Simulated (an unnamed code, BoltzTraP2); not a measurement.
# SiC (Moissanite 3C): band edges, effective masses and transport

Aim: where do the bands of SiC (Moissanite 3C) have their extrema, how heavy are electrons and holes, and what Seebeck coefficient follows?

Program: the unnamed code. Level of theory: DFT LDA, scalar-relativistic, plane waves, PAW. Results are calculated unless marked as measured.

Experimental background.

“Insight into the structural, elastic and electronic properties of a new orthorhombic 6O-SiC polytype” (2020, pmc:7200658) quotes from earlier work for SiC, cubic 3C zincblende (literature value): band gap (indirect gap) 2.4 eV [literature value; measurement temperature and method not stated].

Report form: the programs' logs are mostly left out.

### 1. The starting structure

Symmetry: F-43m, No. 216, cubic system. The conventional cell has a = 4.358 Å, b = 4.358 Å, c = 4.358 Å, α = 90.00°, β = 90.00°, γ = 90.00°. Nearest to Si lie 4 C at 1.89 Å. Nearest to C lie 4 Si at 1.89 Å. Farther neighbours are not listed.

Structure file:

```cif
data_structure
_symmetry_space_group_name_H-M 'P 1'
_symmetry_Int_Tables_number 1
_cell_length_a 3.0816
_cell_length_b 3.0816
_cell_length_c 3.0816
_cell_angle_alpha 60.000
_cell_angle_beta 60.000
_cell_angle_gamma 60.000
_cell_volume 20.69
loop_
_atom_site_label
_atom_site_type_symbol
_atom_site_fract_x
_atom_site_fract_y
_atom_site_fract_z
_atom_site_occupancy
Si1 Si 0.00000 0.00000 0.00000 1
C2 C 0.75000 0.75000 0.75000 1
```

### 2. A first look on a coarse mesh

A coarse mesh with broad smearing shows cheaply whether there is a gap and how far the cell is from rest. The later settings follow from it.

Contents of input.yaml:

```yaml
crystal:
  lattice:
    - [0.0, 2.179, 2.179]
    - [2.179, 0.0, 2.179]
    - [2.179, 2.179, 0.0]
  atoms:
    - { symbol: Si, position: [0.0, 0.0, 0.0] }
    - { symbol: C, position: [0.75, 0.75, 0.75] }
kpoints:
  mp_grid: { grid: [8, 8, 8] }
hamiltonian:
  xc: lda
scf:
  occupations: { method: gaussian, width: 0.05 }
output:
  forces: true
  stress: true
  eigenvalues: true
```

Started as:

```sh
dft run input.yaml --threads 4 --pin off --max-ram 9216MiB --backend cpu --events-out ev --progress --plain --runs-dir out
```

Run time: 0.39 s. Hardware: 4 threads of Arm Neoverse V1, shared host; peak memory 0.25 GiB; 0.9 s of CPU time.

Numbers from this step:

- free energy: -852.1936 eV
- pressure: -4.427 GPa
- energy per atom: -426.0968 eV
- volume per atom: 10.35 Å³
- VBM k: 0, 0, 0
- CBM k: 0, -0.5, -0.5
- gap on the ground-state mesh: 1.316 eV
- direct gap on the ground-state mesh: 4.509 eV

The cell starts stretched (-4.4 GPa), and the mesh shows a gap of 1.32 eV.

### 3. Run at the given cell

The cell keeps its given size, so that the results do not carry the functional's error in volume. Symmetry or small forces leave the ions in place.

input.yaml, the sections that differ from step 2:

```yaml
kpoints:
  mp_grid: { grid: [10, 10, 10] }
scf:
  occupations: { method: gaussian, width: 0.02 }
output:
  forces: true
  stress: true
  eigenvalues: true
  populations: true
# crystal, hamiltonian: as in step 2
```

Elapsed: 0.6 s, on 4 threads; peak memory 0.27 GiB; 1.6 s of CPU time.

This step gave:

```
free energy                         : -852.1948 eV
pressure                            : -4.424 GPa
energy per atom                     : -426.0974 eV
gap on the ground-state mesh        : 1.317 eV
direct gap on the ground-state mesh : 4.510 eV
```

The value for the gap on the ground-state mesh stays at 1.32 eV, as in step 2 (changed since: k-mesh 10×10×10 and smearing width 0.02 eV).

### 4. Bands over the whole zone

Transport needs the bands over the whole zone. They are solved at fixed density on 24×24×24 points, with empty bands.

input.yaml, the sections that differ from step 3:

```yaml
kpoints:
  mp_grid: { grid: [10, 10, 10] }
  band_path:
    path:
      - [[0.0, 0.0, 0.0], [-0.5, -0.5, 0.0], [-0.375, -0.375, 0.25]]
      - [[-0.375, 0.0, 0.375], [0.0, 0.0, 0.0], [0.0, 0.0, 0.5], [-0.5, -0.25, 0.25], [-0.5, -0.5, 0.0]]
    npoints: 8
scf:
  occupations: { method: gaussian, width: 0.01 }
  n_extra_bands: 8
output:
  eigenvalues: true
  boltztrap: { nscf_kmesh: [24, 24, 24] }
checkpoint:
  read: start.run
  write: ck
  compress: false
  write_wavefunctions: false
  write_every: 100000
# crystal, hamiltonian: as in step 3
```

Run time: 2.5 s. Hardware: 4 threads; peak memory 0.29 GiB; 8.8 s of CPU time.

Electronic bands along the path, in eV, zero at the Fermi level of the run; v1 is the highest filled band, c1 the lowest empty one:

```
    point     v3     v2     v1    c1    c2
        Γ  -0.66  -0.66  -0.66  5.61  6.54
  halfway  -3.96  -2.60  -2.60  3.32  5.58
        X  -8.48  -3.85  -3.85  0.66  3.53
  halfway  -8.32  -4.90  -3.70  1.39  4.52
        U  -7.94  -6.23  -3.26  2.38  6.99
jump to K  -7.94  -6.23  -3.26  2.38  6.99
  halfway  -5.10  -3.60  -1.20  6.02  7.12
        Γ  -0.66  -0.66  -0.66  5.61  6.54
  halfway  -4.93  -1.27  -1.27  5.28  7.15
        L  -9.21  -1.71  -1.71  4.72  6.48
  halfway  -8.50  -4.37  -2.93  4.51  6.54
        W  -7.69  -5.68  -5.37  4.48  8.67
  halfway  -8.17  -4.74  -4.72  2.35  5.22
        X  -8.48  -3.85  -3.85  0.66  3.53
```

The path shows an indirect gap of 1.32 eV (valence top at Γ, conduction bottom at X). The least direct gap is 4.51 eV.

### 5. Effective masses

Central differences along 13 directions give the curvature at each extremum. Two step lengths are used, which the caption names.

input.yaml, the sections that differ from step 4:

```yaml
kpoints:
  mp_grid: { grid: [10, 10, 10] }
output:
  eigenvalues: true
  eigenstates:
    kpoints:
      - [0.0, -0.5, -0.5]
      - [0.0, -0.497225611, -0.497225611]
      - [0.002774389, -0.5, -0.497225611]
      - [0.002774389, -0.497225611, -0.5]
      - [0.001961789, -0.498038211, -0.496076421]
      - [-0.001961789, -0.498038211, -0.5]
      - [0.001961789, -0.496076421, -0.498038211]
      - [-0.001961789, -0.5, -0.498038211]
      [... 98 more points cut here ...]
# crystal, hamiltonian, scf, checkpoint: as in step 4
```

Run time: 1.1 s. Hardware: 4 threads; peak memory 0.26 GiB.

This step gave:

```
gap                             : 1.317 eV
least direct gap at the extrema : 4.51 eV
```

Principal masses from central differences at 0.008 and 0.03 1/Å; none where several bands meet, where no mass tensor could be fitted or where the gap at the point is too small for a parabola. Band extrema:

```
      band  point  k1    k2    k3  valleys in the zone  degeneracy  E - E_VBM (eV)  direct gap there (eV)  m1 (m_e)  m2 (m_e)  m3 (m_e)  DOS mass of one valley (m_e)  conductivity mass (m_e)  non-parabolicity (1/eV)
conduction      X   0  -0.5  -0.5                    3           1           1.317                   4.51     0.223     0.223     0.658                          0.32                    0.286                        -
   valence      Γ   0     0     0                    1           3               0                  6.267         -         -         -                             -                        -                        -
```

Cartesian directions of the cell. Directional masses, by row:

```
      band  point  branch from the edge  offset from the edge (eV)  m along 100 (m_e)  m along 010 (m_e)  m along 001 (m_e)  m along 110 (m_e)  m along 101 (m_e)  m along 011 (m_e)  m along 111 (m_e)
conduction      X                     1                          0              0.678              0.222              0.222               0.33               0.33              0.224              0.287
   valence      Γ                     1                          0              0.591              0.591              0.591               14.7               14.7               14.7               1.64
   valence      Γ                     2                          0              0.591              0.591              0.591              0.591              0.591              0.591               1.64
   valence      Γ                     3                          0              0.379              0.379              0.379              0.235              0.235              0.235              0.208
```

The band alignment (eV, zero at the valence-band maximum):

```
              energy (eV)
conduction X         1.32
   valence Γ         0.00
   valence Γ         0.00
   valence Γ         0.00
```

The refined gap is 1.317 eV, within a few meV of the value on the ground-state mesh. The valence top is threefold here, which spin–orbit coupling would split.

(Part 1 of 3 ends here.)

[Launcher and loader lines and one remark on files are left out of these logs.]

[Logs are printed without paths, hosts, clocks, repeated set-up lines and the standing remarks that a program may print on its own settings, such as how far it seeks lower states.]

[Hosts, paths, dates, database ids (printed as entryN), source tags and the programs' standing remarks are cut or masked in the printed files.]
